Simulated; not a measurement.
# H_i (bond centre, by O) (+1) in a 80-atom cell of Al2O3 (R-3c), part 2 of 2

Wanted: the geometry of H_i (bond centre, by O) at charge +1 in Al2O3 (R-3c), and the states that it brings. We take a cell of 80 host atoms with 1 H put in.

Plane-wave PAW DFT, PBEsol; relaxation and single points of a defect supercell at fixed charge in a uniform background.

So far: Starting point; Relaxing the atoms, PBEsol.

## 3. Single point

Level of this step: plane-wave PAW DFT, PBEsol; single point of a charged defect supercell on the structure relaxed with PBEsol.

This run also reports how far each state near the gap is spread.

The input, qp1.point/input.yaml:

```yaml
crystal:
  checkpoint: "../qp1.relax.run"
  host: checkpoint
total_charge: 1
basis:
  ecutwfc: 420
  xc_grid: 2
hamiltonian:
  xc: pbesol
kpoints:
  mp_grid: { grid: [1, 1, 1], shift: [0.25, 0.25, 0.25] }
scf:
  occupations: { method: fixed }
  max_iter: 80
output:
  forces: true
  eigenvalues: true
  charged_corrections:
    epsilon: [3.3, 3.3, 3.26]
    static_epsilon: [9.72, 9.72, 11.81]
    defect_position: [0.525524, 0.35206, 0.448988]
  eigenstates: { localisation: true }
  populations: true
  band_densities: [{ bands: [v1, v1] }, { bands: [c1, c1] }]
  write_density: true
  write_potential: true
  volumetric_format: npy
checkpoint:
  read: "../qp1.relax.run"
  write: "../qp1.point.run"
  compress: false
  write_wavefunctions: false
  write_every: 100000
```

On the command line:

```sh
> dft run input.yaml --threads 2 --pin off --max-ram 3768MiB --backend cpu --events-out ev --progress --plain --runs-dir out
```

Numbers of over 12 decimals in the logs are rounded to 6 here.

What it wrote:

```text
[...]
crystal.checkpoint: the structure is that of <dir>, a `relax` run, at its step 12: its result, under pbesol at a charge of 1 e; 81 atoms read, 0 with a starting moment; crystal.structure_sha256 for this input is
[...]
Crystal: 81 atoms, lattice volume = 684.980 Å³
Basis set: ecut = 420 eV, 13367 PW (Γ), exchange–correlation on 144×144×144 points (8 copies of the dense FFT grid, shifted against one another)
Bands: 273, of which v1, the nominal top of the filled ones, is band 192 counted from 1 (191 counted from 0)
Symmetry: 1 space group operations
[...]
k-points: 1
[...]
SCF iter   1: F=—  HF=-43855.272678 eV  |F-HF|=—  |Δ(HF+E_count)|=         —  Δρ=3.39e-6  dr2=4.97e-8  ethr=4.09e-11  ⟨swp⟩=3.0  Hψ=640  notcnv=0
[...]
SCF iter   2: F=-43855.272678 eV  HF=-43855.272678 eV  |F-HF|=2.33e-9  |Δ(HF+E_count)|=   3.10e-9  Δρ=1.80e-6  dr2=1.63e-8  ethr=1.29e-11  ⟨swp⟩=7.0  Hψ=1315  notcnv=0
SCF 1 converged in 2 iterations: F = -43855.272678 eV  dr2 = 1.63e-8
[...]
SCF converged after 2 iterations
Free energy (F): -43855.272678 eV
[...]
Internal energy: -43855.272678 eV  (E = F + TS)
E sigma→0 (E₀):  -43855.272678 eV
Fermi energy:    7.528350 eV
[...]
--- Forces (eV/Å), atoms counted from 1 ---
  atom   1  Al     0.00010215    -0.00022637    -0.00076339
  atom   2  Al     0.00312088    -0.00059709     0.00180955
  [... 13 atoms left out ...]
  atom  16  O      0.00028878    -0.00086725    -0.00075604
  [... 1 atom left out ...]
  atom  18  O     -0.00021959     0.00076084    -0.00001096
  [... 1 atom left out ...]
  atom  20  O     -0.00041068     0.00001030     0.00014699
  [... 5 atoms left out ...]
  atom  26  O      0.00030245    -0.00012841    -0.00010589
  [... 14 atoms left out ...]
  atom  41  Al    -0.00054224     0.00034995    -0.00025268
  [... 5 atoms left out ...]
  atom  47  O     -0.00072493    -0.00033052     0.00027595
  [... 1 atom left out ...]
  atom  49  O     -0.00455428    -0.00119489     0.00099937
  [... 3 atoms left out ...]
  atom  53  Al    -0.00133952     0.00106517     0.00191410
  [... 27 atoms left out ...]
  atom  81  H      0.00322813    -0.00125748    -0.00264942
  max |Σ_I F_I| component: 2.15e-5 eV/Å
[...]
F Makov-Payne    = n/a  (the rows are of the electrons' constant alone; dft place-levels tells what screens the charge)
[...]
--- Band table (eV) ---
[...]
--- Löwdin populations: 81 sites ---
  site symbol       q [e]
     0     Al      1.7188
     1     Al      1.7367
  [... 13 atoms left out ...]
    15      O      6.7726
  [... 1 atom left out ...]
    17      O      6.7734
  [... 1 atom left out ...]
    19      O      6.7757
  [... 5 atoms left out ...]
    25      O      6.7783
  [... 14 atoms left out ...]
    40     Al      1.7267
  [... 5 atoms left out ...]
    46      O      6.7765
  [... 1 atom left out ...]
    48      O      6.6401
  [... 3 atoms left out ...]
    52     Al      1.7109
  [... 27 atoms left out ...]
    80      H      0.6249
  spilling = 0.008020 (of n_electrons = 384.000000)
--- Band densities, each state counted as filled ---
  window                                       electrons  max residual (eV)  cut levels
  bands: [v1, v1]                               2.000000             3.3e-9           0
  bands: [c1, c1]                               2.000000             5.5e-5           0
```

Elapsed: 16 s, on 2 threads of Arm Neoverse V2, shared host; peak memory 1.2 GiB; 31 s of CPU time.

States next to the filling edge at the first k-point, on the run's own zero (eigenstates.tsv). The participation number counts the atoms that a state is spread over, of 81; bands count from 0.

```
spin  band  energy (eV)  occupation  participation  largest share on  share
both   186        7.312        2.00           39.4               O56   0.06
both   187        7.327        2.00           33.5               O40   0.06
both   188        7.344        2.00           42.1               O75   0.05
both   189        7.363        2.00           37.4               O67   0.05
both   190        7.516        2.00           49.1               O70   0.03
both   191        7.528        2.00           49.2               O68   0.03
both   192       13.825        0.00           78.7               H81   0.02
both   193       15.294        0.00           72.2               H81   0.04
both   194       16.043        0.00           18.0               H81   0.19
both   195       16.390        0.00           68.0              Al54   0.03
both   196       16.500        0.00           69.5              Al54   0.03
```

Under PBEsol at one point at (¼, ¼, ¼), the highest filled state is spread over 49 of 81 atoms, and the lowest empty one, 6.30 eV above it, is spread over 79 of 81 atoms.

Löwdin populations of the atoms near the centre, and their excess over far atoms of the same element, which can also hold differences between inequivalent host sites (the log counts sites from 0):

```
atom  distance from the centre (Å)  electrons  excess
 O49                          0.85      6.640  -0.136
 Al2                          1.09      1.737   0.012
 H81                          1.29      0.625       -
 O18                          2.13      6.773  -0.002
 O20                          2.21      6.776   0.000
 O47                          2.22      6.776   0.001
 O26                          2.24      6.778   0.003
Al53                          2.30      1.711  -0.014
```

Smooth density of the highest filled band in the bc plane at fractional x = 0.526, through the centre, with atoms of O and Al and H within 0.45 Å of it.

Ten steps, logarithmic in the rise over the least value, from '0' (0.00 × 1e-2 Å⁻³) to '9' (7.32 × 1e-2 Å⁻³), each cell a mean:
```
00000000012210000000000022100
00000000012210011000000022200
11100000001100122100000001100
22210000110000244310002332100
13320001344200135420013676310
00243100368510002452002699620
00366410037620013686300058730
10134420004763112465310048973
20012100002554200123100014665
20000000100232100000012101233
00000001210011000000123200011
00000000110000000000001100000
00000000001100000000000122100
00000000001100010000000022200
12100000000000232100000001100
23320001222101245420012442101
13430001465310135641013676411
01343000379620002441002699620
01466410026741013676200159730
11245420005885223465310148974
31012100002565311233200025775
20000011100123200000011101343
00000123200000000000123200011
00011112200000000110011100000
```
Columns run along b (10.3 Å), rows up along c (10.3 Å). Atoms in or near the plane, at fractional coordinates: O at (0.12, 0.28), O at (0.12, 0.77), O at (0.63, 0.28), O at (0.62, 0.78), Al at (0.07, 0.08), O at (0.38, 0.22), Al at (0.07, 0.58), O at (0.37, 0.71), Al at (0.57, 0.07), O at (0.87, 0.22), Al at (0.58, 0.57), O at (0.87, 0.72), H at (0.37, 0.53).

Smooth density of the lowest empty band in the bc plane at fractional x = 0.526, through the centre, with atoms of O and Al and H within 0.45 Å of it.

Ten steps, logarithmic in the rise over the least value, from '_' (0.02 × 1e-2 Å⁻³) to '@' (4.75 × 1e-2 Å⁻³), each cell a mean:
```
==========------::..__::==============------::....::====++
==================------========----------------::::==++++
==------========++++++++++==--::::------------------==++==
::__..::--==========++++++++--____..::------::..::--======
..::++++::--==--....--==++++--__==++--::----....--::::====
::::**##++::--::..++**++--====..==****::::--..--####++::--
--::--++++::::--::##@@@@**::==--::==++::..--::::##@@%%++::
--==--::..__::==----%%@@%%==::==--::..__..----::--####++..
--========------====--++++::::====----::::::----::..::....
========++++==::::==****++==++++==--------::::::::::::::--
++++====++**++::__..++######******==------::____..::--====
++++++==++++++--::--::**######****++==----::..____..--====
==========++++==--::::::++####****++====----::..__..--====
====------========--::--==++**++++++====--------::::--====
--::::--------============++============------------======
..__....::------::::--======--......::------::..::--======
..::====..::--::__::--::--==::__==++--::----....--::::----
::..++**==..--::..**%%##--::::__==****::::--..--####++..--
--::::====..::--..++%%@@##::::--..--==::..--::::##@@%%==..
----::..____::----..++##**--::----::..__..----::--####++__
----------::::------..::::__::------==----------::..::....
====--------::::::::--::::::======----==--::::::--::::::--
++++==------::..____::----====++++==--====::____..----====
++++++==------..______::======++++====----::..____::--====
```
Columns run along b (10.3 Å), rows up along c (10.3 Å). Atoms in or near the plane, at fractional coordinates: O at (0.12, 0.28), O at (0.12, 0.77), O at (0.63, 0.28), O at (0.62, 0.78), Al at (0.07, 0.08), O at (0.38, 0.22), Al at (0.07, 0.58), O at (0.37, 0.71), Al at (0.57, 0.07), O at (0.87, 0.22), Al at (0.58, 0.57), O at (0.87, 0.72), H at (0.37, 0.53).

Electrostatic potential energy in the bc plane at fractional x = 0.526, through the centre, with atoms of O and Al and H within 0.45 Å of it. With pseudopotentials it is smooth inside the atoms' cores, unlike the true potential.

Ten even steps from '0' (-28 eV) to '9' (13 eV), each cell a mean:
```
99988888877899999988888777899
99999999876678999999999866689
99999999986567999999999875568
99899999997667898999999987667
86358999977878884479999757878
86103888710378883016888400488
78622788820027887425888700048
55677899872005765678888962027
55557899988657755557999998777
65655799987889855655899999998
85554689886479975554789999999
98655688877678998655788789999
99988888876788999988888777899
99999999877788999999999866689
99999999987668999999999875568
99999999998767899999999987667
86358999866788884479999757878
87103888710268884026888400488
88623788830017887425888700048
65677888884005766778888862027
55556899999767655568999998777
65655799999999855656899999998
86554689999999975554789999999
98765688889999997655788889999
```
Columns run along b (10.3 Å; values clipped at the 3rd and 97th percentile), rows up along c (10.3 Å). Atoms in or near the plane, at fractional coordinates: O at (0.12, 0.28), O at (0.12, 0.77), O at (0.63, 0.28), O at (0.62, 0.78), Al at (0.07, 0.08), O at (0.38, 0.22), Al at (0.07, 0.58), O at (0.37, 0.71), Al at (0.57, 0.07), O at (0.87, 0.22), Al at (0.58, 0.57), O at (0.87, 0.72), H at (0.37, 0.53).

From the caveats of place-levels on the PBEsol run of this state at one point at (¼, ¼, ¼), each cut to its opening words:

- charge +1: how wide its charge is, is not read beside other atoms or cores, and a band state would take no correction
- charge +1: its displacements don't fall off away from the defect: farther atoms stand 0.014 Å off the host's places

## 4. What came out

```
charge                                                                 : +1
total moment                                                           : none, the run has no spin polarisation
energy gained in the first finished relaxation of this state as set up : 10.94 eV, from the start as set up
largest displacement from the places given at the start                : 1.29 Å
neighbours of H81                                                      : O 1.02, O 1.67, Al 2.02, Al 2.12, O 2.17, O 2.29, Al 2.33 Å
correction by place-levels, image charge and alignment (PBEsol)        : 0.24 eV
highest filled state at the first k-point                              : spread over 49 of 81 atoms
lowest empty state at the first k-point                                : 6.30 eV above it, spread over 79 of 81 atoms
```

**Reading.** At charge +1 the cell relaxes by 10.94 eV from its start (a figure that depends in part on that start) in its first finished relaxation; after the last one (PBEsol) atoms stand up to 1.29 Å from the places given at the start; at the first k-point the highest filled state is spread over 49 of 81 atoms and the lowest empty one lies 6.30 eV above it. place-levels (PBEsol) holds charge +1 at 0 μB, and puts (+1/0) at 4.79 eV (no change of the lowest state) above the valence top, with a gap of 6.03 eV. The energy fell by 10.937 eV from the randomly displaced start; against the sites as typed, H81 ends farthest off, by 1.29 Å, once the mean shift is taken out. H81 ends 1.29 Å from where it was put, so the defect's name tells the start alone. Keep in mind: one k-point off the zone centre stands for the whole zone; PBEsol makes the gap too small and tends to spread out bound carriers.

[Logs are printed without paths, hosts, clocks, repeated set-up lines and the standing remarks that a program may print on its own settings, such as how far it seeks lower states.]

[Hosts, paths, dates, database ids (printed as entryN), source tags and the programs' standing remarks are cut or masked in the printed files.]

[A defect's name tells the site on which it was built; relaxed atoms can leave that site.]

[For some hosts the program warned that the k-mesh of the response run may be too coarse for force constants and the static dielectric constant; such warnings are not shown here.]
